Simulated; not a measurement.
Planning a run of the program on SiS2 (layers cut from the bulk crystal). The input:

```yaml
crystal:
  lattice:
    - [7.6832864117, 0.0, 0.0]
    - [0.0, 5.8594174778, 0.0]
    - [0.0, 0.0, 29.5]
  atoms:
    - { symbol: S, position: [0.6381132461, 0.0111577225, 0.4465568586] }
    - { symbol: S, position: [0.8618867539, 0.5111577225, 0.4465568586] }
    - { symbol: S, position: [0.1117276746, 0.9868682751, 0.4538040916] }
    - { symbol: S, position: [0.3882723254, 0.4868682751, 0.4538040916] }
    - { symbol: Si, position: [0.864250612, 0.8502751784, 0.4741294159] }
    - { symbol: Si, position: [0.635749388, 0.3502751784, 0.4741294159] }
    - { symbol: Si, position: [0.364250612, 0.5209850416, 0.5258705841] }
    - { symbol: Si, position: [0.135749388, 0.0209850416, 0.5258705841] }
    - { symbol: S, position: [0.8882723254, 0.8843919449, 0.5461959084] }
    - { symbol: S, position: [0.6117276746, 0.3843919449, 0.5461959084] }
    - { symbol: S, position: [0.1381132461, 0.3601024975, 0.5534431414] }
    - { symbol: S, position: [0.3618867539, 0.8601024975, 0.5534431414] }
  periodic: [true, true, false]
kpoints:
  mp_grid: { grid: [4, 4, 1] }
hamiltonian:
  xc: pbe
  pseudopotentials: { kind: paw, paw: { folder: soft_1 } }
scf:
  occupations: { method: fixed }
gw:
  n_empty_bands: 423
  ecut_chi: 27.0
  qp_bands: [v4, c4]
  qp_kpoints: band_edges
  screening: { model: contour_deformation }
```

```sh
dft run input.yaml --threads 4 --pin off --max-ram 17510MiB --backend cpu --events-out ev --progress --plain --runs-dir out
```

Estimate wall time and host memory on 4 threads of Arm Neoverse V1, shared host.

It took 7.9 min; on shared hardware allow 3.9 min to 16 min. Peak host memory was 6.9 GiB. The sizes that set the cost: 25893 plane waves a state, 9 irreducible k points, 455 bands summed, 407 plane waves in the screening and 9 SCF cycles.

The screening grows as filled bands × empty bands × pairs of k points, times the square of the screening basis for the matrix.

[Paths, hosts, dates, memory and timing lines, banners, echoed tables and standing remarks are left out of the program output.]

[Logs are printed without paths, hosts, clocks, repeated set-up lines and the standing remarks that a program may print on its own settings, such as how far it seeks lower states.]

[Runs of the session that timed out or met a known fault of the program may be left out.]

[Cells called generated may have been cut or substituted from an entry of the Crystallography Open Database or the Materials Project.]

[Hosts, paths, dates, database ids (printed as entryN), source tags and the programs' standing remarks are cut or masked in the printed files.]
